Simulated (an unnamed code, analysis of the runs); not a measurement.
## 1,4-phenylene with thiolate ends, between Au (111) faces with adatoms

Wanted: the relaxed junction, T(E), conductance and thermopower.

The experiment to be reproduced. STM junctions of 1,4-benzenedithiol between gold under a temperature difference gave a thermopower of +8.7 μV/K at room temperature (Reddy et al., Science (2007), as cited in arXiv:1509.02817). A mean conductance of 0.011 G0 was reported over several thousand break junctions of 1,4-benzenedithiol on gold, and other work gave 0.011 to 0.015 G0 (as cited in arXiv:0907.4674).

Main program and level: unnamed code; DFT PBE, plane waves, PAW; relaxation of a junction, electrodes held but for their tips, in the first sound run; inputs show where later runs differ.

This is a report of a sequence of runs, with most program output left out.

## 1. Set-up

The cell holds 59 atoms: 47 Au, 2 S, 6 C and 4 H. Its edges and angles: a = 8.825 Å, b = 8.825 Å, c = 22.406 Å, α = 90.0°, β = 90.0°, γ = 60.0°. Electrodes: Au (111) 3x3 face with an adatom; the apex atoms were set 8.332 Å apart; the free molecule is Sc1ccc(S)cc1. Regions: lower lead, 28 atoms (28 Au); bridge, 12 atoms (2 S, 6 C and 4 H); upper lead, 19 atoms (19 Au). The structure is stacked along c, and the current runs across the ab planes.

## 2. Relaxing the junction

The bridge and the electrodes' tips relax, while 45 atoms stay at the lead's spacing, so that the ends still repeat as a lead.

File input.yaml:

```yaml
crystal:
  lattice:
    - [8.8246926292, 0.0, 0.0]
    - [4.4123463146, 7.6424079975, 0.0]
    - [0.0, 0.0, 22.4059468315]
  atoms:
    - { symbol: Au, position: [0.833333333, 0.833333333, 0.0] }
    - { symbol: Au, position: [0.833333333, 0.166666667, 0.0] }
    - { symbol: Au, position: [0.833333333, 0.5, 0.0] }
    - { symbol: Au, position: [0.166666667, 0.833333333, 0.0] }
    - { symbol: Au, position: [0.166666667, 0.166666667, 0.0] }
    - { symbol: Au, position: [0.166666667, 0.5, 0.0] }
    - { symbol: Au, position: [0.5, 0.833333333, 0.0] }
    - { symbol: Au, position: [0.5, 0.166666667, 0.0] }
[... 47 atom lines left out ...]
    - { symbol: Au, position: [0.722222222, 0.055555556, 0.892806265] }
    - { symbol: Au, position: [0.055555556, 0.388888889, 0.892806265] }
    - { symbol: Au, position: [0.055555556, 0.722222222, 0.892806265] }
    - { symbol: Au, position: [0.055555556, 0.055555556, 0.892806265] }
kpoints:
  mp_grid: { grid: [2, 2, 1] }
scf:
  occupations: { method: fermi_dirac, width: 0.1 }
hamiltonian:
  xc: pbe
relax:
  constraints:
    - { sites: [0, 1, 2, 3, 4, 5, 6, 7, 8, 9, 10, 11, 12, 13, 14, 15, 16, 17, 18, 19, 20, 21, 22, 23, 24, 25, 26, 41, 42, 43, 44, 45, 46, 47, 48, 49, 50, 51, 52, 53, 54, 55, 56, 57, 58] }
  f_tol: 0.05
  max_steps: 35
```

The run is started by

```bash
$ dft run input.yaml --threads 16 --pin off --max-ram 32768MiB --backend cpu --events-out ev --progress --plain --runs-dir out
```

It took 4.8 min on 16 threads of Arm Neoverse N1, shared host; peak memory 12 GiB; 73 min of CPU time.

This run has no spin polarisation although its electron count is odd.

The steps of the relaxation:

```tsv
step	energy less that of the first step (eV)	largest force component (eV/Å)
1	0.0000	0.8651
2	-0.1410	0.8540
3	-0.2192	0.4733
4	-0.2348	0.1355
5	-0.2377	0.0448
6	-0.2399	0.1098
7	-0.2415	0.0936
8	-0.2424	0.0527
9	-0.2427	0.0286
```

Forces are held to the 2 operations that the run works with; a distortion that breaks them can't arise in this run.

The atoms that moved most (Å):

```tsv
atom	dx	dy	dz	length
H37	0.020	-0.385	0.194	0.431
H39	-0.020	0.385	-0.194	0.431
H38	-0.035	-0.305	0.236	0.387
H40	0.035	0.305	-0.236	0.387
C31	0.034	-0.210	0.120	0.244
C34	-0.034	0.210	-0.120	0.244
C32	-0.015	-0.171	0.111	0.204
C35	0.015	0.171	-0.111	0.204
```

This step gave:

```
energy at zero smearing : -621382.6393 eV
```

The largest force component on a free atom ends at 0.029 eV/Å, under the limit of 0.05. The apex atoms end 8.53 Å apart, and their nearest bridge atoms lie at 2.31 Å (Au–S) and 2.31 Å (Au–S).

## 3. Transmission

This step: DFT PBE, plane waves, PAW; transmission of a junction between electrodes (unnamed code).

The cell is now read as a scatterer between two semi-infinite leads, named by two sites one period apart. The scattering states in its self-consistent potential are matched to the leads' states at each energy. A mesh across the current samples the surface zone of the faces.

input.yaml: that of step 2 with these lines changed.

```diff
@@ -33,16 +33,16 @@
     - { symbol: Au, position: [0.722222222, 0.722222222, 0.214387469] }
-    - { symbol: Au, position: [0.5, 0.5, 0.314077643] }
-    - { symbol: S, position: [0.380132975, 0.389228197, 0.38176615] }
-    - { symbol: C, position: [0.44754037, 0.451761059, 0.447602934] }
-    - { symbol: C, position: [0.608873903, 0.445239442, 0.450031934] }
-    - { symbol: C, position: [0.660821576, 0.493851898, 0.502187216] }
-    - { symbol: C, position: [0.55245733, 0.548241111, 0.552397063] }
-    - { symbol: C, position: [0.391123817, 0.554762667, 0.549968071] }
[... 18 atom lines left out ...]
+    - { symbol: H, position: [0.2765187144, 0.6482487025, 0.5796504094] }
+    - { symbol: H, position: [0.1973188507, 0.5515509667, 0.4862568259] }
+    - { symbol: Au, position: [0.505617533, 0.5057069139, 0.6902749015] }
     - { symbol: Au, position: [0.277777778, 0.277777778, 0.785612531] }
@@ -66,3 +66,3 @@
 kpoints:
-  mp_grid: { grid: [2, 2, 1] }
+  mp_grid: { grid: [4, 4, 1] }
 scf:
@@ -71,6 +71,8 @@
   xc: pbe
-relax:
-  constraints:
-    - { sites: [0, 1, 2, 3, 4, 5, 6, 7, 8, 9, 10, 11, 12, 13, 14, 15, 16, 17, 18, 19, 20, 21, 22, 23, 24, 25, 26, 41, 42, 43, 44, 45, 46, 47, 48, 49, 50, 51, 52, 53, 54, 55, 56, 57, 58] }
-  f_tol: 0.05
-  max_steps: 35
+output:
+  transmission: { leads: [[50, 8]], e_range: [-2.0, 2.0], de: 0.05, kmesh: [4, 4] }
+  dos: { projected: true, e_range: [-5, 4] }
+  write_potential: true
+  write_density: true
+  volumetric_format: npy
+  elf: true
```

It took 50 min on 16 threads; peak memory 26 GiB.

Numbers from this step:

| Property | Result |
| --- | --- |
| energy at zero smearing | -621384.4939 eV |
| transmission at the energy nearest the Fermi level, one spin | 0.5040 |
| step of the lead's Hamiltonian | 39.1 meV |
| channels of the bulk lead, one spin, mean over the mesh | 7.562 |

Transmission, one spin against energy, zero at the Fermi level:

```tsv
energy (eV)	transmission, one spin
-2.00	0.806
-1.90	0.882
-1.80	0.583
-1.70	0.438
-1.55	0.388
-1.45	0.607
-1.35	0.735
-1.25	0.745
-1.15	0.758
-1.05	0.861
-0.95	1.03
-0.90	0.964
-0.80	0.508
-0.70	0.318
-0.60	0.314
-0.50	0.410
-0.40	0.622
-0.25	0.983
-0.15	0.863
-0.05	0.600
0.00	0.504
0.05	0.412
0.15	0.259
0.25	0.167
0.40	0.358
0.50	0.0810
0.60	0.0515
0.70	0.0409
0.80	0.0347
0.90	0.0305
1.05	0.0273
1.15	0.0267
1.25	0.0297
1.35	0.0220
1.45	0.0108
1.55	0.0142
1.70	0.0233
1.80	0.0117
1.90	0.0139
2.00	0.0173
```

Table of open channels of the lead, one spin by energy, zero at the Fermi level:

```tsv
energy (eV)	open channels of the lead, one spin
-2.00	15.9
-1.90	15.9
-1.80	10.7
-1.70	9.44
-1.55	5.19
-1.45	4.94
-1.35	5.69
-1.25	5.69
-1.15	5.69
-1.05	5.69
-0.90	5.69
-0.80	5.69
-0.70	5.69
-0.60	5.81
-0.50	5.81
-0.40	5.81
-0.25	7.31
-0.15	7.69
-0.05	7.69
0.00	7.56
0.05	7.69
0.15	7.69
0.25	7.69
0.40	7.31
0.50	7.31
0.60	7.31
0.70	7.31
0.80	7.31
0.90	7.31
1.05	8.06
1.15	8.06
1.25	7.88
1.35	7.25
1.45	7.88
1.55	7.88
1.70	7.88
1.80	7.5
1.90	7.5
2.00	7.5
```

Table of planar mean of the electrostatic potential energy, less the Fermi level by z:

```tsv
z (Å)	planar mean of the electrostatic potential energy, less the Fermi level (eV)
0	-16.2
1	-0.0864
2	-12.5
3	-8.28
4	-3.08
5	-15.0
6	2.43
7	2.71
8	3.81
9	3.54
10	2.33
11	2.11
12	2.53
13	3.66
14	3.48
15	3.21
16	2.91
17	-7.73
18	-12.3
19	-0.0270
20	-16.2
21	-0.156
22	-12.4
```

Projected DOS an atom over height of the atomic layer and energy from the Fermi level. Layers: Au9 Au9 Au9 Au S H C2 C C C2 H S Au Au9 Au9 (hydrogen named only where alone); broadened by a Gaussian of 0.15 eV, since few k-points sample the long cell.

Ten even steps from '_' (0.00 states/eV) to '@' (4.25 states/eV), each cell a mean:
```
______________________________
______________________________
______________________________
______________________________
________..____________..______
________..____________..______
________::____________::______
______..::____________::..____
______..--____________--..____
........::____________::......
::::::....____________....::::
**++++--..__..____..__..--++++
==++**++..__........__..++**++
--==**%%..____________..%%**==
====**@@..____________..@@**==
++==**##..____________..##**==
====++++..____________..++++==
====**++..____________..++**==
******++..__..____..__..++****
****++++..____________..++++**
++++==**..____________..**==++
++======________________======
```
Columns: height of the atomic layer (Å) from 0 to 20.0 (not evenly spaced); rows upwards: energy from the Fermi level (eV) from -4.97 to 1.47.

Electrostatic potential energy in the cb plane at fractional x = 0.374, with atoms of Au and S and C within 0.2 Å of it. With pseudopotentials it is smooth inside the atoms' cores, unlike the true potential.

Ten even steps from '0' (-37 eV) to '9' (14 eV), each cell a mean:
```
88998766789854579999999999999999999999999999
67898533689988899999999999999999999999999999
67888522589998999999999999999999999999999999
78898645789876789999999999999999999999999999
89999878898621258999999999999999999999999999
99999999998300027999999999999999999999999999
99999999998200017999999999999999999999999999
99999988998400038999999999999999988899999999
88998766789854578988899999999999722689999988
67898533689988899876789999999887400289999877
67898522589998999865689999988633400489999877
78898645789876789876788888865400555799999888
89999878898621258988886446765523789999999999
99999999998300027999973112677877899999999999
99999999998200017999972222689999999999999999
99999988998400038999983113799999999999999999
88998766789754579999997657999999999999999999
67898533689988899999999999999999999999999999
67898522589998999999999999999999999999999999
78898645789876789999999999999999999999999999
89999878898621258999999999999999999999999999
99999999998300027999999999999999999999999999
99999999998200017999999999999999999999999999
99999988998400038999999999999999999999999999
```
Columns run along c (16.0 Å, from fractional 0.00 to 0.71 of the cell; values clipped at the 3rd and 97th percentile), rows up along b (8.8 Å). Atoms in or near the plane, at fractional coordinates: Au at (0.21, 0.06), Au at (0.21, 0.39), Au at (0.21, 0.72), S at (0.38, 0.38), C at (0.54, 0.58).

Valence density in the cb plane at fractional x = 0.374, with atoms of Au and S and C within 0.2 Å of it. It is the smooth field of the valence electrons, not physical close to the nuclei.

Ten steps, logarithmic in the rise over the least value, from '0' (0 e/Å³) to '9' (12 e/Å³), each cell a mean:
```
34443224564210000000000000000000000000000234
45654222332100000000000000000000000000001246
46664212222100000000000000000000000000001246
34543223443210000000000000000000000000001235
23332236776310000000000000000000000000000123
12222247998521000000000000000000000000000112
11221258998521100000000000011111000000001112
22222247887421111000000000123332100111111122
34443224564322332100000111234543110122322234
45654222332223443210011223455554210123432346
46664212222223543221123445556553200123432346
34543223443223443333334556555432100123322245
23332236776422333344444555543221000011111223
12222247998521123444444344322100000000011112
11221258998521112443443222110000000000000112
22222247887420012444432100000000000000000122
34443224564210001244321000000000000000001234
45654222332100000122210000000000000000001246
46664212222100000001000000000000000000001246
34543223443210000000000000000000000000001235
23332236776310000000000000000000000000000123
12222247998520000000000000000000000000000112
11211258998520000000000000000000000000000112
22222247887420000000000000000000000000000122
```
Columns run along c (16.0 Å, from fractional 0.08 to 0.79 of the cell), rows up along b (8.8 Å). Atoms in or near the plane, at fractional coordinates: Au at (0.21, 0.06), Au at (0.21, 0.39), Au at (0.21, 0.72), S at (0.38, 0.38), C at (0.54, 0.58).

ELF in the cb plane at fractional x = 0.374, with atoms of Au and S and C within 0.2 Å of it. It is the smooth field of the valence electrons, not physical close to the nuclei.

Ten even steps from '0' (0.00) to '9' (0.91), each cell a mean:
```
22212333322344432110000000000000000000000000
33222455421222221100000000000000000001100000
33222455422222221100000000000000000002320000
32222344322233332100000000000000000002331000
22112232222355543210000000000000000001342000
21111122222467653211000000000000121000232110
21111122222567753211111000000002443100122121
22111222222456643222221000000124676420012233
22212333322344432233332100123346755652012333
33222454421222222244432111356668821674012344
33222455421122222344423333578867953674002344
32222344321233322334335666669965997652002333
22112232222355542233358878868976887531001222
21111122222567653222378447866777775310001111
21111112223567653211377225743455543200000000
22111222222456653200378778631122221000000000
22212333322344432100269999620000100000000000
33222454422222221100148998620000000000000000
33222455421222221100025776410000000000000000
32222344322233332100002343200000000000000000
22112232222355543210000111000000000000000000
21111122113567653210000000000000000000000000
11111112123567654210000000000000000000000000
21111222212456653210000000000000000000000000
```
Columns run along c (16.0 Å, from fractional 0.00 to 0.71 of the cell), rows up along b (8.8 Å). Atoms in or near the plane, at fractional coordinates: Au at (0.21, 0.06), Au at (0.21, 0.39), Au at (0.21, 0.72), S at (0.38, 0.38), C at (0.54, 0.58).

The transmission at the computed energy nearest the Fermi level is 0.504. The value hangs on where a semilocal functional puts the molecule's levels, which is known only roughly. The lead's Hamiltonian steps by 39.1 meV, which the program calls too much for a lead.

## 4. Landauer integrals

This step: Landauer integrals over the computed T(E), interpolated linearly between its energies (analysis of the runs above).

Conductance and thermopower are moments of T(E) over the thermal window; sliding the window along E stands for a gate that leaves T(E) rigid.

Numbers from this step:

```yaml
conductance_at_300_k_interpolated_from_t_e: 0.5085 G₀
thermopower_at_300_k: 27.99 μV/K
lorenz_number_over_l0: 0.9984
```

T(E) held rigid; rough near sharp steps of T(E). Table of conductance at 300 K by shift of the leads' level:

```tsv
shift of the leads' level (eV)	conductance at 300 K (G₀)
-1.65	0.392
-1.55	0.417
-1.40	0.674
-1.30	0.734
-1.20	0.751
-1.10	0.809
-0.95	0.970
-0.85	0.728
-0.75	0.413
-0.65	0.318
-0.50	0.425
-0.40	0.630
-0.30	0.871
-0.15	0.847
-0.05	0.612
0.05	0.417
0.15	0.269
0.30	0.219
0.40	0.270
0.50	0.108
0.65	0.0465
0.75	0.0378
0.85	0.0327
0.95	0.0293
1.10	0.0271
1.20	0.0282
1.30	0.0301
1.40	0.0144
1.55	0.0143
1.65	0.0183
```

T(E) held rigid; rough near sharp steps of T(E). Table of thermopower at 300 K by shift of the leads' level:

```tsv
shift of the leads' level (eV)	thermopower at 300 K (μV/K)
-1.6	-4.79
-1.4	-13.5
-1.2	-2.61
-1.0	-7.86
-0.8	42.2
-0.6	-10.1
-0.4	-28.1
-0.2	7.25
0.0	28.0
0.2	24.1
0.4	22.6
0.6	32.0
0.8	10.8
1.0	4.68
1.2	-7.58
1.4	53.7
1.6	-17.8
```

[end of part 1 of 2]

[Logs are printed without paths, hosts, clocks, repeated set-up lines and the standing remarks that a program may print on its own settings, such as how far it seeks lower states.]

[Hosts, paths, dates, database ids (printed as entryN), source tags and the programs' standing remarks are cut or masked in the printed files.]
